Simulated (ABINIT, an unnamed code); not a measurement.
# KRb2ScF6 (Fm-3m): changed settings of a GW run in ABINIT

What do changed inputs do to GW on KRb2ScF6 (Fm-3m)?

Program: ABINIT 10.8.3. Level of theory: LDA and many-body steps on it, plane waves. Results are calculated unless marked as measured.

This is a report of a sequence of runs, with most program output left out.

## Step 1: Set-up

Symmetry: Fm-3m, No. 225, cubic system. The conventional cell has a = 9.019 Å, b = 9.019 Å, c = 9.019 Å, α = 90.00°, β = 90.00°, γ = 90.00°. Nearest to K lie 6 F at 2.53 Å. Rb has 12 F at 3.20 Å nearest. Sc has 6 F at 1.98 Å nearest. Nearest to F lie 1 Sc at 1.98 Å and 1 K at 2.53 Å and 4 Rb at 3.20 Å. Farther neighbours and most contacts between anions are not listed.

As a file:

```cif
data_structure
_symmetry_space_group_name_H-M 'Fm-3m'
_symmetry_Int_Tables_number 225
_cell_length_a 9.0190
_cell_length_b 9.0190
_cell_length_c 9.0190
_cell_angle_alpha 90.000
_cell_angle_beta 90.000
_cell_angle_gamma 90.000
_cell_volume 733.63
loop_
_atom_site_label
_atom_site_type_symbol
_atom_site_symmetry_multiplicity
_atom_site_Wyckoff_symbol
_atom_site_fract_x
_atom_site_fract_y
_atom_site_fract_z
_atom_site_occupancy
K1 K 4 b 0.50000 0.00000 0.00000 1
Rb1 Rb 8 c 0.25000 0.75000 0.75000 1
Sc1 Sc 4 a 0.00000 0.00000 0.00000 1
F1 F 24 e 0.22000 0.00000 0.00000 1
```

The cell and positions come from the Crystallography Open Database and are kept as given unless a step says otherwise.

## Step 2: Screening, 2×2×2 mesh, 193 bands, screening to 141.5 eV

This step: ABINIT 10.8.3; RPA screening on LDA, plane waves, norm-conserving pseudopotentials.

The RPA dielectric matrix is built and inverted for each q.

run.abi reads:

```
acell 3*1.0 Angstrom
rprim 
  0.000000000000 4.509500000000 4.509500000000
  4.509500000000 0.000000000000 4.509500000000
  4.509500000000 4.509500000000 0.000000000000
ntypat 4
znucl 19 37 21 9
natom 10
typat 1 2 2 3 4 4 4 4 4 4
xred 
  0.500000000000 0.500000000000 0.500000000000
  0.250000000000 0.250000000000 0.250000000000
  0.750000000000 0.750000000000 0.750000000000
  0.000000000000 -0.000000000000 0.000000000000
  0.780000000000 0.220000000000 0.220000000000
  0.220000000000 0.780000000000 0.220000000000
  0.220000000000 0.780000000000 0.780000000000
  0.780000000000 0.220000000000 0.780000000000
  0.220000000000 0.220000000000 0.780000000000
  0.780000000000 0.780000000000 0.220000000000
pp_dirpath "pseudos"
pseudos "K.upf, Rb.upf, Sc.upf, F.upf"
ecut 36
ngkpt 2 2 2
nshiftk 1
shiftk 0 0 0
kptopt 1
chksymbreak 0
istwfk *1
occopt 1
irdwfk 1
optdriver 3
nband 193
ecuteps 5.2
inclvkb 2
awtr 1
symchi 1
indata_prefix "in"
outdata_prefix "out"
tmpdata_prefix "tmp"
```

Command:

```
$ OMP_NUM_THREADS=1 mpirun -n 8 abinit run.abi > log
```

Elapsed: 56 s, on 8 MPI ranks of Intel Xeon 6975P-C (Granite Rapids), shared host; peak memory 4.4 GiB; 7.4 min of CPU time.

Numbers from this step:

```
ε∞ with local fields, on this mesh, along the program's q direction : 2.076
the same without local fields                                       : 2.307
plasma frequency                                                    : 24.52 eV
plane waves in the screening matrix                                 : 725
```

Local fields lower ε∞ by 10 %. On a Γ-centred mesh this coarse the value itself is usually too large, while a short band sum pulls it down.

## Step 3: Base

The self-energy is evaluated for the states that the input lists, and the levels follow from it, in one-shot runs by the linearised quasiparticle equation.

This step: G0W0 on LDA, plane waves, norm-conserving pseudopotentials.

run.abi, as its differences from that of step 2:

```diff
@@ -31,8 +31,15 @@
 irdwfk 1
-optdriver 3
+optdriver 4
 nband 193
+gwcalctyp 0
+ecutsigx 36
+symsigma 1
+nkptgw 1
+kptgw 
+  0.0000000000 0.0000000000 0.0000000000
+bdgw 
+  38 44
 ecuteps 5.2
-inclvkb 2
-awtr 1
-symchi 1
+irdscr 1
+ppmodel 1
 indata_prefix "in"
```

The job ended after 16 s (8 MPI ranks; peak memory 3.3 GiB).

This step gave:

* G0W0 gap on the points computed: 9.827 eV
* starting gap on the mesh: 6.248 eV
* k of the valence top: 0, 0, 0
* k of the conduction bottom: 0, 0, 0
* Z at the valence top: 0.801
* Z at the conduction bottom: 0.897
* least direct G0W0 gap on the computed points: 9.827 eV

The gap on the mesh goes from 6.25 eV to 9.83 eV, a correction of +3.58 eV.

## Step 4: Exchange cutoff

run.abi, as its differences from that of step 3:

```diff
@@ -34,3 +34,3 @@
 gwcalctyp 0
-ecutsigx 36
+ecutsigx 72
 symsigma 1
```

It took 17 s on 8 MPI ranks; peak memory 5 GiB.

Numbers from this step:

| Item | Value |
| --- | --- |
| G0W0 gap on the points computed | 9.834 eV |
| starting gap on the mesh | 6.248 eV |
| k of the valence top | 0, 0, 0 |
| k of the conduction bottom | 0, 0, 0 |
| Z at the valence top | 0.801 |
| Z at the conduction bottom | 0.897 |
| least direct G0W0 gap on the computed points | 9.834 eV |

## Step 5: Screening cutoff above the file's

run.abi, as its differences from that of step 4:

```diff
@@ -34,3 +34,3 @@
 gwcalctyp 0
-ecutsigx 72
+ecutsigx 36
 symsigma 1
@@ -41,3 +41,3 @@
   38 44
-ecuteps 5.2
+ecuteps 20.8
 irdscr 1
```

The job ended after 15 s (8 MPI ranks; peak memory 3.3 GiB).

The run ended normally, though the input holds a fault or crude settings.

The fault put into this input: screening cutoff above the file's. It printed a gap of 9.83 eV, the value of the sound run: the program fell back on what its files hold, so an unchanged gap is no proof of convergence.

## Step 6: The runs together

Times are wall times on 8 MPI ranks of Intel Xeon 6975P-C (Granite Rapids), shared host, good to a factor of about two. A run's time includes the screening step that it read.

| run | mesh | bands | screening cutoff (eV) | DFT gap (eV) | gap on the mesh (eV) | direct (eV) | ε∞ used | time |
| --- | --- | --- | --- | --- | --- | --- | --- | --- |
| base | 2×2×2 | 193 | 141.5 | 6.248 | 9.827 | 9.827 | 2.08 | 72 s |
| exchange cutoff | 2×2×2 | 193 | 141.5 | 6.248 | 9.834 | 9.834 | 2.08 | 73 s |

## Step 7: What came out

```
base            : 9.827 eV
exchange cutoff : 9.834 eV
known limits    : not at the basis limit; no spin-orbit coupling; coarse k mesh
```

In words: Exchange cutoff: +0.007 eV against base (keys changed: ecutsigx). Bands and cutoff are finite, so the gap is not at the basis limit. The miss can reach some tenths of an eV and take either sign; the mesh is an error of its own. In the G0W0 runs levels were corrected at 1 k point alone, so a gap called «on the mesh» is the least over those, and an edge elsewhere would be missed. The 2×2×2 mesh is coarse for this cell, which bears on the long-range parts of exchange and screening. The many-body steps are scalar-relativistic: spin-orbit coupling is not in them.

[Paths, hosts, dates, memory and timing lines, banners, echoed tables and standing remarks are left out of the program output.]

[Logs are printed without paths, hosts, clocks, repeated set-up lines and the standing remarks that a program may print on its own settings, such as how far it seeks lower states.]

[Runs of the session that timed out or met a known fault of the program may be left out.]

[Hosts, paths, dates, database ids (printed as entryN), source tags and the programs' standing remarks are cut or masked in the printed files.]

[G0W0 gaps are taken among the corrected bands and points alone; a level outside them can change the order at an edge.]

[Where the unnamed code stands beside ABINIT at settings called matched, ABINIT's density can come from a denser mesh and the files from another edition; pairs whose starting gaps differed by over 0.03 eV were left out, so agreement reads better than it is.]
